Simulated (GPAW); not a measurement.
# PbI2 (P-3m1): changed settings of a GW run in GPAW

A base run on PbI2 (P-3m1), then changed inputs.

Method: PBE and many-body steps on it, plane waves, in GPAW 26.7.0.

## (1) The starting structure

It takes space group P-3m1 (No. 164, trigonal). The conventional cell has a = 4.555 Å, b = 4.555 Å, c = 6.977 Å, α = 90.00°, β = 90.00°, γ = 120.00°. Nearest to Pb lie 6 I at 3.21 Å. Nearest to I lie 3 Pb at 3.21 Å. Farther neighbours and most contacts between anions are not listed.

Structure file:

```
Pb I
1.0
     4.55500    0.00000    0.00000
    -2.27750    3.94475    0.00000
     0.00000    0.00000    6.97700
Pb I
1 2
Direct
  0.00000 0.00000 0.00000
  0.33333 0.66667 0.26500
  0.66667 0.33333 0.73500
```

The cell and positions come from the Crystallography Open Database and are kept as given unless a step says otherwise. Spin-orbit coupling is left out unless a step names it.

## (2) Base

This step: GPAW 26.7.0; G0W0 on PBE, plane waves, PAW.

Now the one-shot GW correction: screening in the RPA, then the self-energy of the levels asked for.

Input file run.py:

```python
import json
import numpy as np
from gpaw.mpi import world
from gpaw.response.g0w0 import G0W0

gw = G0W0('full.gpw',
    filename='gw',
    kpts=[0, 1],
    bands=(12, 16),
    ecut=39,
    nbands=69,
    integrate_gamma='WS',
    ppa=True)
gw.calculate()
res = {mode: {k: v for k, v in r.items() if k != 'sigma_eskwn'}
       for mode, r in gw.all_results.items()}

if world.rank == 0:
    with open('result.json', 'w') as f:
        json.dump(res, f, default=lambda x: x.tolist())
```

Started as:

```bash
$ mpirun -n 4 gpaw python run.py
```

Numbers of over 12 decimals in the logs are rounded to 6 here.

Output:

```text
Using integrator: PointIntegrator
FrequencyGridDescriptor(from 0.000+0.000j to 0.000+27.211j eV, 2 points)
Nonperiodic BCs:  [False False False]
Using integrator: PointIntegrator
FrequencyGridDescriptor(from 0.000+0.000j to 0.000+27.211j eV, 2 points)
Nonperiodic BCs:  [False False False]
  ___  _ _ _
 |   || | | |
 | | || | | |
 |__ ||_____|
 |___|

BZ k-points: Symmetries present (total): 12

  [... matrices ...]
18 k-points: 3 x 3 x 2 Monkhorst-Pack grid + [0.000000,0.000000,1/4]
6 k-points in the irreducible part of the Brillouin zone
       k-points in crystal coordinates                weights
   0:     0.00000000    0.00000000    0.00000000          1/18
   1:     0.00000000    0.00000000    0.50000000          1/18
   2:     0.33333333    0.00000000    0.00000000          6/18
   3:     0.33333333    0.00000000    0.50000000          6/18
   4:     0.33333333    0.33333333    0.00000000          2/18
   5:     0.33333333    0.33333333    0.50000000          2/18

Distributing spins, k-points and bands (1 x 2 x 4) over 4 processes
Number of blocks: 1

Quasi particle states:
k-points (IBZ indices): [0, 1]
Band range: (12, 16)
  [... matrices ...]
Computational parameters:
Plane wave cut-off: 39 eV
Number of bands: 69
Coulomb cutoff: None
Broadening: 0.1 eV

fxc modes: GW
Kernel: RPA
Using Godby-Needs plasmon-pole approximation:
  Fitting energy: i*E0, E0 = 1.000 Hartree
Summing all q:

Calculating screened Coulomb potential
No Coulomb truncation
FrequencyGridDescriptor(from 0.000+0.000j to 0.000+27.211j eV, 2 points)
Removing empty qpoint cache files...

Calculating chi0 body with:
    Ground state adapter containing:
    Number of spins: 1
    Number of kpoints: 18
    Number of irreducible kpoints: 6
    Number of completely occupied states: 14
    Number of partially occupied states: 14
    Occupied states memory: 4.306640625 M / cpu

    Linear response parametrization:
    q_c: [0.0, 0.0, 0.0]
    Number of frequency points: 2
    Planewave cutoff: 39.0
    Number of bands: 69
    Number of planewaves: 73
    Broadening (eta): 1e-06
    comm.size: 4
    kncomm.size: 4
    blockcomm.size: 1

    Memory estimate of potentially large arrays:
        chi0_wGG: 0.162628 M / cpu
Integrating chi0 body.

Symmetries of q_c:
    Direct symmetries (Uq -> q): 12
    Indirect symmetries (TUq -> q): 0
In total 12 allowed symmetries.

  [... matrices ...]
6 groups of equivalent kpoints. 66.666667% reduction.

Integral kind: response function
Integrating chi0 head and wings.

Symmetries of q_c:
    Direct symmetries (Uq -> q): 12
    Indirect symmetries (TUq -> q): 0
In total 12 allowed symmetries.

  [... matrices ...]
6 groups of equivalent kpoints. 66.666667% reduction.

Integral kind: response function wings

Calculating chi0 body with:
    Ground state adapter containing:
    Number of spins: 1
    Number of kpoints: 18
    Number of irreducible kpoints: 6
    Number of completely occupied states: 14
    Number of partially occupied states: 14
    Occupied states memory: 4.306640625 M / cpu

[... the further q-points ...]

Results:
f:      Occupation numbers
eps:     KS-eigenvalues [eV]
vxc:     KS vxc [eV]
exx:     Exact exchange [eV]
sigma:   Self-energies [eV]
dsigma:  Self-energy derivatives
Z:       Renormalization factors
qp:      QP-energies [eV]

k-point 0 (0): (0.000, 0.000, 0.000)                GW
band       f     eps     vxc     exx   sigma  dsigma       Z      qp
                                                                   GW
  12   1.000   1.761 -14.513 -17.404   2.490  -0.265   0.791   1.444
  13   1.000   1.986 -14.620 -17.272   2.410  -0.264   0.791   1.795
  14   0.000   5.152 -11.101  -7.430  -2.882  -0.225   0.816   5.796
  15   0.000   6.051 -12.349  -8.495  -2.795  -0.232   0.812   6.911

k-point 1 (1): (0.000, 0.000, 0.500)                GW
band       f     eps     vxc     exx   sigma  dsigma       Z      qp
                                                                   GW
  12   1.000   1.938 -14.719 -17.519   2.445  -0.261   0.793   1.657
  13   1.000   2.718 -15.313 -17.210   1.871  -0.247   0.802   2.698
  14   0.000   4.914 -10.973  -7.298  -2.918  -0.222   0.819   5.534
  15   0.000   5.860 -12.015  -8.253  -2.764  -0.229   0.814   6.672
```

Run time: 12 s. Hardware: 4 MPI ranks of Arm Neoverse V1, shared host; peak memory 1.2 GiB; 47 s of CPU time.

This step gave:

```
G0W0 gap on the points computed              : 2.836 eV
least direct G0W0 gap on the computed points : 2.836 eV
Z at the valence top                         : 0.8022
Z at the conduction bottom                   : 0.8186
starting gap on the mesh                     : 2.196 eV
k of the valence top                         : 0, 0, 0.5
k of the conduction bottom                   : 0, 0, 0.5
```

The gap on the mesh goes from 2.20 eV to 2.84 eV, a correction of +0.64 eV.

## (3) Fit frequency of the plasmon pole

run.py: that of step 2 with these lines changed.

```diff
@@ -9,6 +9,7 @@
     bands=(12, 16),
-    ecut=39,
-    nbands=69,
+    ecut=52,
+    nbands=106,
     integrate_gamma='WS',
-    ppa=True)
+    ppa=True,
+    E0=15.0)
 gw.calculate()
```

Started as:

```bash
$ mpirun -n 4 gpaw python run.py
```

Output:

```text
Using integrator: PointIntegrator
FrequencyGridDescriptor(from 0.000+0.000j to 0.000+15.000j eV, 2 points)
Nonperiodic BCs:  [False False False]
Using integrator: PointIntegrator
FrequencyGridDescriptor(from 0.000+0.000j to 0.000+15.000j eV, 2 points)
Nonperiodic BCs:  [False False False]
  ___  _ _ _
 |   || | | |
 | | || | | |
 |__ ||_____|
 |___|

BZ k-points: Symmetries present (total): 12

  [... matrices ...]
18 k-points: 3 x 3 x 2 Monkhorst-Pack grid + [0.000000,0.000000,1/4]
6 k-points in the irreducible part of the Brillouin zone
       k-points in crystal coordinates                weights
   0:     0.00000000    0.00000000    0.00000000          1/18
   1:     0.00000000    0.00000000    0.50000000          1/18
   2:     0.33333333    0.00000000    0.00000000          6/18
   3:     0.33333333    0.00000000    0.50000000          6/18
   4:     0.33333333    0.33333333    0.00000000          2/18
   5:     0.33333333    0.33333333    0.50000000          2/18

Distributing spins, k-points and bands (1 x 2 x 4) over 4 processes
Number of blocks: 1

Quasi particle states:
k-points (IBZ indices): [0, 1]
Band range: (12, 16)
  [... matrices ...]
Computational parameters:
Plane wave cut-off: 52 eV
Number of bands: 106
Coulomb cutoff: None
Broadening: 0.1 eV

fxc modes: GW
Kernel: RPA
Using Godby-Needs plasmon-pole approximation:
  Fitting energy: i*E0, E0 = 0.551 Hartree
Summing all q:

Calculating screened Coulomb potential
No Coulomb truncation
FrequencyGridDescriptor(from 0.000+0.000j to 0.000+15.000j eV, 2 points)
Removing empty qpoint cache files...

Calculating chi0 body with:
    Ground state adapter containing:
    Number of spins: 1
    Number of kpoints: 18
    Number of irreducible kpoints: 6
    Number of completely occupied states: 14
[...]
q_c: [0.0, 0.0, 0.0]
    Number of frequency points: 2
    Planewave cutoff: 52.0
    Number of bands: 106
    Number of planewaves: 111
    Broadening (eta): 1e-06
    comm.size: 4
    kncomm.size: 4
    blockcomm.size: 1

    Memory estimate of potentially large arrays:
        chi0_wGG: 0.376007 M / cpu
Integrating chi0 body.

Symmetries of q_c:
    Direct symmetries (Uq -> q): 12
    Indirect symmetries (TUq -> q): 0
In total 12 allowed symmetries.

  [... matrices ...]
6 groups of equivalent kpoints. 66.666667% reduction.

Integral kind: response function
Integrating chi0 head and wings.

Symmetries of q_c:
    Direct symmetries (Uq -> q): 12
    Indirect symmetries (TUq -> q): 0
In total 12 allowed symmetries.

  [... matrices ...]
6 groups of equivalent kpoints. 66.666667% reduction.

Integral kind: response function wings

Calculating chi0 body with:
    Ground state adapter containing:
    Number of spins: 1
    Number of kpoints: 18
    Number of irreducible kpoints: 6
    Number of completely occupied states: 14
    Number of partially occupied states: 14
    Occupied states memory: 4.306640625 M / cpu

[... the further q-points ...]

Results:
f:      Occupation numbers
eps:     KS-eigenvalues [eV]
vxc:     KS vxc [eV]
exx:     Exact exchange [eV]
sigma:   Self-energies [eV]
dsigma:  Self-energy derivatives
Z:       Renormalization factors
qp:      QP-energies [eV]

k-point 0 (0): (0.000, 0.000, 0.000)                GW
band       f     eps     vxc     exx   sigma  dsigma       Z      qp
                                                                   GW
  12   1.000   1.761 -14.513 -17.404   2.319  -0.289   0.776   1.317
  13   1.000   1.986 -14.620 -17.272   2.228  -0.287   0.777   1.657
  14   0.000   5.152 -11.101  -7.430  -2.995  -0.246   0.803   5.695
[...]
k-point 1 (1): (0.000, 0.000, 0.500)                GW
band       f     eps     vxc     exx   sigma  dsigma       Z      qp
                                                                   GW
[...]
14   0.000   4.914 -10.973  -7.298  -3.021  -0.241   0.806   5.441
  15   0.000   5.860 -12.015  -8.253  -2.937  -0.251   0.800   6.520
```

Elapsed: 17 s, on 4 MPI ranks; peak memory 1.3 GiB.

This step gave:

```yaml
g0w0_gap_on_the_points_computed: 2.899 eV
least_direct_g0w0_gap_on_the_computed_points: 2.899 eV
z_at_the_valence_top: 0.7875
z_at_the_conduction_bottom: 0.8058
starting_gap_on_the_mesh: 2.196 eV
k_of_the_valence_top: 0, 0, 0.5
k_of_the_conduction_bottom: 0, 0, 0.5
```

Against G0W0 in GPAW (3×3×2 mesh, 69 bands, screening to 39 eV, Godby-Needs plasmon pole), the gap moves by +0.063 eV.

## (4) Unknown treatment of q = 0

run.py: that of step 3 with these lines changed.

```diff
@@ -11,5 +11,4 @@
     nbands=106,
-    integrate_gamma='WS',
-    ppa=True,
-    E0=15.0)
+    integrate_gamma='analytic',
+    ppa=True)
 gw.calculate()
```

Started as:

```bash
$ mpirun -n 4 gpaw python run.py
```

Output:

```text

--- the script ended with ---
KeyError: 'analytic'
```

Elapsed: 12 s, on 4 MPI ranks; peak memory 0.48 GiB.

The run stopped with an error after 12 s.

The fault put into this input: unknown treatment of q = 0.

## (5) The runs together

Times are wall times on 4 MPI ranks of Arm Neoverse V1, shared host, good to a factor of about two.

```
                              run   mesh  bands  screening cutoff (eV)  DFT gap (eV)  gap on the mesh (eV)  direct (eV)  time
                             base  3×3×2     69                     39         2.196                 2.836        2.836  12 s
fit frequency of the plasmon pole  3×3×2    106                     52         2.196                 2.899        2.899  17 s
```

## (6) Outcome

```
base                              : 2.836 eV
fit frequency of the plasmon pole : 2.899 eV
known limits                      : not at the basis limit; no spin-orbit coupling; coarse k mesh
```

In words: Fit frequency of the plasmon pole: +0.063 eV against base (keys changed: ecut_chi, nbands and E0; the shift is their joint effect). Bands and cutoff are finite, so the gap is not at the basis limit. The miss can reach some tenths of an eV and take either sign; the mesh is an error of its own. These stock PAW sets were not made for GW; the filled d or f shell of I lies in the frozen core, which bears on start and correction. In the G0W0 runs levels were corrected at 2 k points alone, so a gap called «on the mesh» is the least over those, and an edge elsewhere would be missed. The 3×3×2 mesh is coarse for this cell, which bears on the long-range parts of exchange and screening. Where an edge is built on 6p states of lead, bismuth or thallium, scalar-relativistic gaps usually stand too wide, by a few tenths to over one eV. The many-body steps are scalar-relativistic: spin-orbit coupling is not in them.

[Paths, hosts, dates, memory and timing lines, banners, echoed tables and standing remarks are left out of the program output.]

[Logs are printed without paths, hosts, clocks, repeated set-up lines and the standing remarks that a program may print on its own settings, such as how far it seeks lower states.]

[Runs of the session that timed out or met a known fault of the program may be left out.]

[Hosts, paths, dates, database ids (printed as entryN), source tags and the programs' standing remarks are cut or masked in the printed files.]
